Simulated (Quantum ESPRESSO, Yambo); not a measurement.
# Cu2O (Cuprite): G0W0 on several meshes in Yambo, part 2 of 2

Aim: the GW shift of Cu2O (Cuprite) against the k mesh.

Quantum ESPRESSO 7.5 and Yambo 5.3.0; LDA and many-body steps on it, plane waves. Known limits of the many-body steps: not at the basis limit; d shell near the gap, gap tends to lie low; coarse k mesh.

So far. Step 4 (4×4×4): The gap on the mesh goes from 0.51 eV to 1.36 eV, a correction of +0.85 eV. Step 5 (Empty states on the mesh, 2×2×2 mesh, 175 bands): On this mesh the gap is 0.508 eV.

The database entry behind the starting cell differs from later determinations by our own check (0.1 to 0.3 % short, probably kX units), so it need not match the best structure at ambient conditions.

In doubt: a PseudoDojo file used here is known to give poor structures and forces, which bears on pressures, cells, forces and phonons.

**6. Conversion and set-up**

This step: Yambo 5.3.0; conversion and set-up on LDA, plane waves, norm-conserving pseudopotentials.

Launch:

```console
(cd o/x.save; p2y > p2y.log; mv SAVE ../..); yambo > setup.log
```

The program printed:

```text
 Yambo, version 5.3.0

 [02] CORE Variables Setup
 =========================

  [02.01] Unit cells
  ==================

  Cell kind             :  CUB
  Atoms in the cell     :  Cu  O
  number of Cu atoms    :   4
  number of O  atoms    :  2

  List of atomic masses
  Mass of Cu    :  63.54600
  Mass of O     :  15.99900

  List of atomic coordinates    : [cc]
  Cu1       :  2.012558  2.012558  2.012558  order 1
  Cu2       :  2.012558  6.037675  6.037675  order 2
  Cu3       :  6.037675  6.037675  2.012558  order 3
  Cu4       :  6.037675  2.012558  6.037675  order 4
[...]
[03] Transferred momenta grid and indexing
 ==========================================

 IBZ Q-points                                      :   4
 BZ  Q-points                                      :   8

 K/Q-points units:
 rlu = crystal or reduced units; cc = cartesian coordinates; iku = interal k-units

 Q [1]          [rlu]:  0.000000  0.000000  0.000000
 Q [2]          [rlu]:  0.000000  0.000000 -0.500000
 Q [3]          [rlu]:  0.000000 -0.500000 -0.500000
 Q [4]          [rlu]: -0.500000 -0.500000 -0.500000

  [03.01] X indexes
  =================

   [03.01.01] Sigma indexes
   ========================

 [06] Game Over & Game summary
```

**7. 2×2×2**

This step: G0W0 on LDA, plane waves, norm-conserving pseudopotentials.

Input file gw11.in:

```
HF_and_locXC
gw0
dyson
ppa
em1d
rim_cut
RandQpts= 1000000
RandGvec= 1 RL
EXXRLvcs= 76 Ry
VXCRLvcs= 304 Ry
Chimod= "HARTREE"
% BndsRnXp
 1 | 175 |
%
NGsBlkXp= 10 Ry
% LongDrXp
 1 | 1 | 1 |
%
% GbndRnge
 1 | 175 |
%
DysSolver= "n"
ExtendOut
PPAPntXp= 27.21138 eV
% QPkrange
 1 | 1 | 43 | 46 |
%
```

Launch:

```console
OMP_NUM_THREADS=1 mpirun -n 8 yambo -F gw11.in -J gw11 -C gw11 > gw11.log
```

The program printed:

```text
 Yambo, version 5.3.0

 [02] CORE Variables Setup
 =========================

  [... cell, symmetries and grids as in the set-up ...]

  [02.05] Energies & Occupations
  ==============================

  [X] === General ===
  [X] Electronic Temperature                        :  0.000000  0.000000 [eV K]
  [X] Bosonic    Temperature                        :  0.000000  0.000000 [eV K]
  [X] Finite Temperature mode                       : no
  [X] El. density                                   :  0.11383E+25 [cm-3]
  [X] Fermi Level                                   :  10.91996 [eV]

  [X] === Gaps and Widths ===
  [X] Conduction Band Min                           :  0.507931 [eV]
  [X] Valence Band Max                              :  0.000000 [eV]
  [X] Filled Bands                                  :   44
  [X] Empty Bands                                   :   45  175
  [X] Direct Gap                                    :  0.507931 [eV]
  [X] Direct Gap localized at k                     :  1
  [X] Indirect Gap                                  :  0.507931 [eV]
  [X] Indirect Gap between kpts                     :  1  1
  [X] Last valence band width                       :  0.668997 [eV]
  [X] 1st conduction band width                     :  1.887473 [eV]

 [03] Transferred momenta grid and indexing
 ==========================================

 IBZ Q-points                                      :   4
 BZ  Q-points                                      :   8

 K/Q-points units:
 rlu = crystal or reduced units; cc = cartesian coordinates; iku = interal k-units

 Q [1]          [rlu]:  0.000000  0.000000  0.000000
 Q [2]          [rlu]:  0.000000  0.000000 -0.500000
 Q [3]          [rlu]:  0.000000 -0.500000 -0.500000
 Q [4]          [rlu]: -0.500000 -0.500000 -0.500000

[...]
X Optical Averaged directions                    : none

 [07] Local Exchange-Correlation + Non-Local Fock
 ================================================

 [VXC] Plane waves :   46753
 [EXS] Plane waves :   5887

 QP @ state[ 1 ] K range:  1  1
 QP @ state[ 1 ] b range:   43   46

 [xc] Functional : Slater exchange(X)+Perdew & Wang(C)
 [xc] LIBXC used to calculate xc functional
  PP Number of Atomic Species                      :  2
  NLCC RL compoments                               :   46753
  PP Number of Atomic Species                      :  2
  NLCC RL compoments                               :   46753

 [xc] E_xc :  -76.27009 [Ha]
      E_xc :  -152.5402 [Ry]

  Local XC kind (lXC) : Slater exchange(X)+Perdew & Wang(C)
  Non-Local XC kind (nlXC) : Hartree-Fock

  Corrections @ K [1] :  [eV]
 <43|nlXC|43> = -35.23655  0.15280E-16 <43|lXC|43> = -29.30209 -0.75527E-15
 <44|nlXC|44> = -35.23632  0.94225E-17 <44|lXC|44> = -29.30209  0.11329E-14
 <45|nlXC|45> = -25.36395 -0.88627E-17 <45|lXC|45> = -27.94547  0.000000
 <46|nlXC|46> = -5.864697  0.56040E-18 <46|lXC|46> = -10.36033  0.11801E-16

 [08] Dyson equation: Newton solver
 ==================================

  [08.01] G0W0 (W PPA)
  ====================

  [  GW  ] Bands range     :    1  175
  [GW/PPA] G damping       :  0.100000 [eV]

  QP @ state[ 1 ] K range:  1  1
  QP @ state[ 1 ] b range:   43   46

   Sc/G bands                                       :    1  175
   Sc/G damping                                     :  0.100000 ev
   Sc bands terminator                              : no
   Sx RL components                                 :   5887

   QP @ state[ 1 ] K range                          :  1  1
   QP @ state[ 1 ] b range                          :   43   46
   GF energies kind                                 : Slater exchange(X)+Perdew & Wang(C)
   GF WF`s kind                                     : Slater exchange(X)+Perdew & Wang(C)
   Xs energies kind                                 : Slater exchange(X)+Perdew & Wang(C)
   Xs WF`s kind                                     : Slater exchange(X)+Perdew & Wang(C)

 [11] Game Over & Game summary
```

Numbers from this step:

* G0W0 gap on the points computed: 1.170 eV
* starting gap on the mesh: 0.5079 eV
* k of the valence top: 0, 0, 0
* k of the conduction bottom: 0, 0, 0
* least direct G0W0 gap on the computed points: 1.170 eV
* Z at the valence top: 0.7321
* Z at the conduction bottom: 0.7397

Against G0W0 in Yambo (4×4×4 mesh, 175 bands, screening to 136.1 eV, Godby-Needs plasmon pole), the gap moves by −0.189 eV.

**8. The runs together**

```
  run   mesh  bands  screening cutoff (eV)  DFT gap (eV)  gap on the mesh (eV)  direct (eV)
4×4×4  4×4×4    175                  136.1         0.508                 1.359        1.359
2×2×2  2×2×2    175                  136.1         0.508                 1.170        1.170
```

**9. What came out**

- 4×4×4: 1.359 eV
- 2×2×2: 1.170 eV
- known limits: not at the basis limit; d shell near the gap, gap tends to lie low; coarse k mesh

2×2×2: −0.189 eV against 4×4×4. Bands and cutoff are finite, so the gap is not at the basis limit. The miss can reach some tenths of an eV and take either sign; the mesh is an error of its own. In the G0W0 runs levels were corrected at 1 k point alone, so a gap called «on the mesh» is the least over those, and an edge elsewhere would be missed. The 4×4×4 mesh is coarse for this cell, which bears on the long-range parts of exchange and screening. Mesh or cutoff lie under what a gap needs, so these runs test behaviour and cost; their gaps are not to be quoted. A d shell, filled or nearly so, lies near the gap. One-shot GW converges very slowly in bands there, not always from below, and on a semilocal start the gap tends to come out low; starts rich in exact exchange can overshoot instead.

[Paths, hosts, dates, memory and timing lines, banners, echoed tables and standing remarks are left out of the program output.]

[Logs are printed without paths, hosts, clocks, repeated set-up lines and the standing remarks that a program may print on its own settings, such as how far it seeks lower states.]

[Runs of the session that timed out or met a known fault of the program may be left out.]

[Hosts, paths, dates, database ids (printed as entryN), source tags and the programs' standing remarks are cut or masked in the printed files.]
